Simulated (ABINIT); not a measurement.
**ZnSe (Stilleite): bands and cutoff in G0W0 with ABINIT**

What does each rung of G0W0 on ZnSe (Stilleite) cost, and what does it buy?

Method: PBE and many-body steps on it, plane waves, in ABINIT 10.8.3.

Most raw output is cut from this account.

### 1. Set-up

It takes space group F-43m (No. 216, cubic). Conventional cell: a = 5.668 Å, b = 5.668 Å, c = 5.668 Å, α = 90.00°, β = 90.00°, γ = 90.00°. Zn has 4 Se at 2.45 Å nearest. Nearest to Se lie 4 Zn at 2.45 Å. Farther neighbours and most contacts between anions are not listed.

The cell and positions come from the Crystallography Open Database and are kept as given unless a step says otherwise.

### 2. Empty states on the mesh, 4×4×4 mesh, 856 bands

This step: ABINIT 10.8.3; DFT, PBE, plane waves, norm-conserving pseudopotentials.

The sums over transitions need many empty states on a uniform mesh; this step solves for them.

run.abi reads:

```
acell 3*1.0 Angstrom
rprim 
  -0.000000000000 2.833800000000 2.833800000000
  2.833800000000 -0.000000000000 2.833800000000
  2.833800000000 2.833800000000 0.000000000000
ntypat 2
znucl 30 34
natom 2
typat 1 2
xred 
  0.000000000000 0.000000000000 0.000000000000
  0.250000000000 0.250000000000 0.250000000000
pp_dirpath "pseudos"
pseudos "Zn.upf, Se.upf"
ecut 48
ngkpt 4 4 4
nshiftk 1
shiftk 0 0 0
kptopt 1
chksymbreak 0
irdden 1
istwfk *1
nband 856
prtvol 0
optdriver 6
gwr_task "HDIAGO"
paral_kgb 0
occopt 1
indata_prefix "in"
outdata_prefix "out"
tmpdata_prefix "tmp"
```

Command:

```
$ OMP_NUM_THREADS=1 mpirun -n 8 abinit run.abi > log
```

The job ended after 79 s (8 MPI ranks of Arm Neoverse V2, shared host; peak memory 11 GiB; 11 min of CPU time).

Numbers from this step:

```
gap                                                           : 1.289 eV
k of the valence top                                          : 0, 0, 0
k of the conduction bottom                                    : 0, 0, 0
least direct gap                                              : 1.289 eV
k points computed                                             : 8
lowest point of the top converged band, above the valence top : 384.6607 eV
```

On this mesh the gap is 1.289 eV.

The density comes from a self-consistent run that is not shown.

### 3. Screening, 4×4×4 mesh, 125 bands, screening to 125.2 eV

The RPA dielectric matrix is built and inverted for each q.

This step: RPA screening on PBE, plane waves, norm-conserving pseudopotentials.

Changes to run.abi since step 2:

```diff
@@ -20,10 +20,11 @@
 chksymbreak 0
-irdden 1
 istwfk *1
-nband 856
-prtvol 0
-optdriver 6
-gwr_task "HDIAGO"
-paral_kgb 0
 occopt 1
+irdwfk 1
+optdriver 3
+nband 125
+ecuteps 4.6
+inclvkb 2
+awtr 1
+symchi 1
 indata_prefix "in"
```

Elapsed: 22 s, on 8 MPI ranks; peak memory 2 GiB; 3 min of CPU time.

This step gave:

* ε∞ with local fields, on this mesh, along the program's q direction: 13.53
* the same without local fields: 14.47
* plasma frequency: 36.51 eV
* plane waves in the screening matrix: 137

Local fields lower ε∞ by 7 %. On a Γ-centred mesh this coarse the value itself is usually too large, while a short band sum pulls it down.

### 4. 125 bands, 125.2 eV

The self-energy is evaluated for the states that the input lists, and the levels follow from it, in one-shot runs by the linearised quasiparticle equation.

This step: G0W0 on PBE, plane waves, norm-conserving pseudopotentials.

Changes to run.abi since step 3:

```diff
@@ -23,8 +23,19 @@
 irdwfk 1
-optdriver 3
+optdriver 4
 nband 125
+gwcalctyp 0
+ecutsigx 48
+symsigma 1
+nkptgw 3
+kptgw 
+  0.0000000000 0.0000000000 0.0000000000
+  0.5000000000 0.0000000000 0.0000000000
+  0.5000000000 0.5000000000 0.0000000000
+bdgw 
+  20 26
+  21 25
+  21 24
 ecuteps 4.6
-inclvkb 2
-awtr 1
-symchi 1
+irdscr 1
+ppmodel 1
 indata_prefix "in"
```

The job ended after 6 s (8 MPI ranks; peak memory 1.6 GiB).

Numbers from this step:

```
G0W0 gap on the points computed              : 2.004 eV
starting gap on the mesh                     : 1.289 eV
k of the valence top                         : 0, 0, 0
k of the conduction bottom                   : 0, 0, 0
Z at the valence top                         : 0.801
Z at the conduction bottom                   : 0.818
least direct G0W0 gap on the computed points : 2.004 eV
```

The gap on the mesh goes from 1.29 eV to 2.00 eV, a correction of +0.72 eV.

### 5. Screening, 4×4×4 mesh, 185 bands, screening to 170.3 eV

This step: RPA screening on PBE, plane waves, norm-conserving pseudopotentials.

Changes to run.abi since step 4:

```diff
@@ -23,19 +23,8 @@
 irdwfk 1
-optdriver 4
-nband 125
-gwcalctyp 0
-ecutsigx 48
-symsigma 1
-nkptgw 3
-kptgw 
-  0.0000000000 0.0000000000 0.0000000000
-  0.5000000000 0.0000000000 0.0000000000
-  0.5000000000 0.5000000000 0.0000000000
-bdgw 
-  20 26
-  21 25
-  21 24
-ecuteps 4.6
-irdscr 1
-ppmodel 1
+optdriver 3
+nband 185
+ecuteps 6.26
+inclvkb 2
+awtr 1
+symchi 1
 indata_prefix "in"
```

Elapsed: 45 s, on 8 MPI ranks; peak memory 2.3 GiB; 6 min of CPU time.

This step gave:

- ε∞ with local fields, on this mesh, along the program's q direction: 13.54
- the same without local fields: 14.48
- plasma frequency: 36.51 eV
- plane waves in the screening matrix: 259

### 6. 185 bands, 170.3 eV

This step: G0W0 on PBE, plane waves, norm-conserving pseudopotentials.

Changes to run.abi since step 5:

```diff
@@ -23,8 +23,19 @@
 irdwfk 1
-optdriver 3
+optdriver 4
 nband 185
+gwcalctyp 0
+ecutsigx 48
+symsigma 1
+nkptgw 3
+kptgw 
+  0.0000000000 0.0000000000 0.0000000000
+  0.5000000000 0.0000000000 0.0000000000
+  0.5000000000 0.5000000000 0.0000000000
+bdgw 
+  20 26
+  21 25
+  21 24
 ecuteps 6.26
-inclvkb 2
-awtr 1
-symchi 1
+irdscr 1
+ppmodel 1
 indata_prefix "in"
```

The job ended after 15 s (8 MPI ranks; peak memory 1.9 GiB; 1.9 min of CPU time).

Numbers from this step:

- G0W0 gap on the points computed: 2.008 eV
- starting gap on the mesh: 1.289 eV
- k of the valence top: 0, 0, 0
- k of the conduction bottom: 0, 0, 0
- Z at the valence top: 0.801
- Z at the conduction bottom: 0.818
- least direct G0W0 gap on the computed points: 2.008 eV

Against G0W0 in ABINIT (4×4×4 mesh, 125 bands, screening to 125.2 eV, Godby-Needs plasmon pole), the gap moves by +0.004 eV.

### 7. Screening, 4×4×4 mesh, 271 bands, screening to 225.3 eV

This step: RPA screening on PBE, plane waves, norm-conserving pseudopotentials.

Changes to run.abi since step 6:

```diff
@@ -23,19 +23,8 @@
 irdwfk 1
-optdriver 4
-nband 185
-gwcalctyp 0
-ecutsigx 48
-symsigma 1
-nkptgw 3
-kptgw 
-  0.0000000000 0.0000000000 0.0000000000
-  0.5000000000 0.0000000000 0.0000000000
-  0.5000000000 0.5000000000 0.0000000000
-bdgw 
-  20 26
-  21 25
-  21 24
-ecuteps 6.26
-irdscr 1
-ppmodel 1
+optdriver 3
+nband 271
+ecuteps 8.28
+inclvkb 2
+awtr 1
+symchi 1
 indata_prefix "in"
```

Wall time 2 min (8 MPI ranks); peak memory 3.5 GiB; 16 min of CPU time.

This step gave:

```
ε∞ with local fields, on this mesh, along the program's q direction : 13.55
the same without local fields                                       : 14.49
plasma frequency                                                    : 36.51 eV
plane waves in the screening matrix                                 : 339
```

### 8. 271 bands, 225.3 eV

This step: G0W0 on PBE, plane waves, norm-conserving pseudopotentials.

Changes to run.abi since step 7:

```diff
@@ -23,8 +23,19 @@
 irdwfk 1
-optdriver 3
+optdriver 4
 nband 271
+gwcalctyp 0
+ecutsigx 48
+symsigma 1
+nkptgw 3
+kptgw 
+  0.0000000000 0.0000000000 0.0000000000
+  0.5000000000 0.0000000000 0.0000000000
+  0.5000000000 0.5000000000 0.0000000000
+bdgw 
+  20 26
+  21 25
+  21 24
 ecuteps 8.28
-inclvkb 2
-awtr 1
-symchi 1
+irdscr 1
+ppmodel 1
 indata_prefix "in"
```

Run time: 31 s. Hardware: 8 MPI ranks; peak memory 3 GiB.

This step gave:

```
G0W0 gap on the points computed              : 2.011 eV
starting gap on the mesh                     : 1.289 eV
k of the valence top                         : 0, 0, 0
k of the conduction bottom                   : 0, 0, 0
least direct G0W0 gap on the computed points : 2.011 eV
```

Against G0W0 in ABINIT (4×4×4 mesh, 185 bands, screening to 170.3 eV, Godby-Needs plasmon pole), the gap moves by +0.003 eV.

### 9. Screening, 4×4×4 mesh, 406 bands, screening to 300.4 eV

This step: RPA screening on PBE, plane waves, norm-conserving pseudopotentials.

Changes to run.abi since step 8:

```diff
@@ -23,19 +23,8 @@
 irdwfk 1
-optdriver 4
-nband 271
-gwcalctyp 0
-ecutsigx 48
-symsigma 1
-nkptgw 3
-kptgw 
-  0.0000000000 0.0000000000 0.0000000000
-  0.5000000000 0.0000000000 0.0000000000
-  0.5000000000 0.5000000000 0.0000000000
-bdgw 
-  20 26
-  21 25
-  21 24
-ecuteps 8.28
-irdscr 1
-ppmodel 1
+optdriver 3
+nband 406
+ecuteps 11.04
+inclvkb 2
+awtr 1
+symchi 1
 indata_prefix "in"
```

Wall time 4.3 min (8 MPI ranks); peak memory 4.6 GiB.

Numbers from this step:

| Quantity | Value |
| --- | --- |
| ε∞ with local fields, on this mesh, along the program's q direction | 13.55 |
| the same without local fields | 14.49 |
| plasma frequency | 36.51 eV |
| plane waves in the screening matrix | 537 |

### 10. 406 bands, 300.4 eV

This step: G0W0 on PBE, plane waves, norm-conserving pseudopotentials.

Changes to run.abi since step 9:

```diff
@@ -23,8 +23,19 @@
 irdwfk 1
-optdriver 3
+optdriver 4
 nband 406
+gwcalctyp 0
+ecutsigx 48
+symsigma 1
+nkptgw 3
+kptgw 
+  0.0000000000 0.0000000000 0.0000000000
+  0.5000000000 0.0000000000 0.0000000000
+  0.5000000000 0.5000000000 0.0000000000
+bdgw 
+  20 26
+  21 25
+  21 24
 ecuteps 11.04
-inclvkb 2
-awtr 1
-symchi 1
+irdscr 1
+ppmodel 1
 indata_prefix "in"
```

Run time: 1.7 min. Hardware: 8 MPI ranks; peak memory 4.5 GiB.

This step gave:

```yaml
g0w0_gap_on_the_points_computed: 2.012 eV
starting_gap_on_the_mesh: 1.289 eV
k_of_the_valence_top: 0, 0, 0
k_of_the_conduction_bottom: 0, 0, 0
least_direct_g0w0_gap_on_the_computed_points: 2.012 eV
```

Against G0W0 in ABINIT (4×4×4 mesh, 271 bands, screening to 225.3 eV, Godby-Needs plasmon pole), the gap moves by +0.001 eV.

### 11. Screening, 4×4×4 mesh, 591 bands, screening to 390.5 eV

This step: RPA screening on PBE, plane waves, norm-conserving pseudopotentials.

Changes to run.abi since step 10:

```diff
@@ -23,19 +23,8 @@
 irdwfk 1
-optdriver 4
-nband 406
-gwcalctyp 0
-ecutsigx 48
-symsigma 1
-nkptgw 3
-kptgw 
-  0.0000000000 0.0000000000 0.0000000000
-  0.5000000000 0.0000000000 0.0000000000
-  0.5000000000 0.5000000000 0.0000000000
-bdgw 
-  20 26
-  21 25
-  21 24
-ecuteps 11.04
-irdscr 1
-ppmodel 1
+optdriver 3
+nband 591
+ecuteps 14.35
+inclvkb 2
+awtr 1
+symchi 1
 indata_prefix "in"
```

Run time: 12 min. Hardware: 8 MPI ranks; peak memory 7.5 GiB; 1.6 h of CPU time.

This step gave:

- ε∞ with local fields, on this mesh, along the program's q direction: 13.55
- the same without local fields: 14.50
- plasma frequency: 36.51 eV
- plane waves in the screening matrix: 821

### 12. 591 bands, 390.5 eV

This step: G0W0 on PBE, plane waves, norm-conserving pseudopotentials.

Changes to run.abi since step 11:

```diff
@@ -23,8 +23,19 @@
 irdwfk 1
-optdriver 3
+optdriver 4
 nband 591
+gwcalctyp 0
+ecutsigx 48
+symsigma 1
+nkptgw 3
+kptgw 
+  0.0000000000 0.0000000000 0.0000000000
+  0.5000000000 0.0000000000 0.0000000000
+  0.5000000000 0.5000000000 0.0000000000
+bdgw 
+  20 26
+  21 25
+  21 24
 ecuteps 14.35
-inclvkb 2
-awtr 1
-symchi 1
+irdscr 1
+ppmodel 1
 indata_prefix "in"
```

Run time: 5.6 min. Hardware: 8 MPI ranks; peak memory 8.6 GiB; 45 min of CPU time.

This step gave:

- G0W0 gap on the points computed: 2.017 eV
- starting gap on the mesh: 1.289 eV
- k of the valence top: 0, 0, 0
- k of the conduction bottom: 0, 0, 0
- least direct G0W0 gap on the computed points: 2.017 eV

Against G0W0 in ABINIT (4×4×4 mesh, 406 bands, screening to 300.4 eV, Godby-Needs plasmon pole), the gap moves by +0.005 eV.

### 13. The runs together

Times are wall times on 8 MPI ranks of Arm Neoverse V2, shared host, good to a factor of about two. A run's time includes the screening step that it read.

| run | mesh | bands | screening cutoff (eV) | DFT gap (eV) | gap on the mesh (eV) | direct (eV) | ε∞ used | time |
| --- | --- | --- | --- | --- | --- | --- | --- | --- |
| 125 bands, 125.2 eV | 4×4×4 | 125 | 125.2 | 1.289 | 2.004 | 2.004 | 13.53 | 28 s |
| 185 bands, 170.3 eV | 4×4×4 | 185 | 170.3 | 1.289 | 2.008 | 2.008 | 13.54 | 60 s |
| 271 bands, 225.3 eV | 4×4×4 | 271 | 225.3 | 1.289 | 2.011 | 2.011 | 13.55 | 2.5 min |
| 406 bands, 300.4 eV | 4×4×4 | 406 | 300.4 | 1.289 | 2.012 | 2.012 | 13.55 | 6 min |
| 591 bands, 390.5 eV | 4×4×4 | 591 | 390.5 | 1.289 | 2.017 | 2.017 | 13.55 | 17 min |

### 14. What came out

```
125 bands, 125.2 eV : 2.004 eV
185 bands, 170.3 eV : 2.008 eV
271 bands, 225.3 eV : 2.011 eV
406 bands, 300.4 eV : 2.012 eV
591 bands, 390.5 eV : 2.017 eV
known limits        : not at the basis limit; no spin-orbit coupling; coarse k mesh
```

In words: From the first rung to the last the gap moves by +0.01 eV for 37 times the time. In the G0W0 runs levels were corrected at 3 k points alone, so a gap called «on the mesh» is the least over those, and an edge elsewhere would be missed. The 4×4×4 mesh is coarse for this cell, which bears on the long-range parts of exchange and screening. The many-body steps are scalar-relativistic: spin-orbit coupling is not in them.

[Paths, hosts, dates, memory and timing lines, banners, echoed tables and standing remarks are left out of the program output.]

[Logs are printed without paths, hosts, clocks, repeated set-up lines and the standing remarks that a program may print on its own settings, such as how far it seeks lower states.]

[Runs of the session that timed out or met a known fault of the program may be left out.]

[Hosts, paths, dates, database ids (printed as entryN), source tags and the programs' standing remarks are cut or masked in the printed files.]

[G0W0 gaps are taken among the corrected bands and points alone; a level outside them can change the order at an edge.]

[Where the unnamed code stands beside ABINIT at settings called matched, ABINIT's density can come from a denser mesh and the files from another edition; pairs whose starting gaps differed by over 0.03 eV were left out, so agreement reads better than it is.]
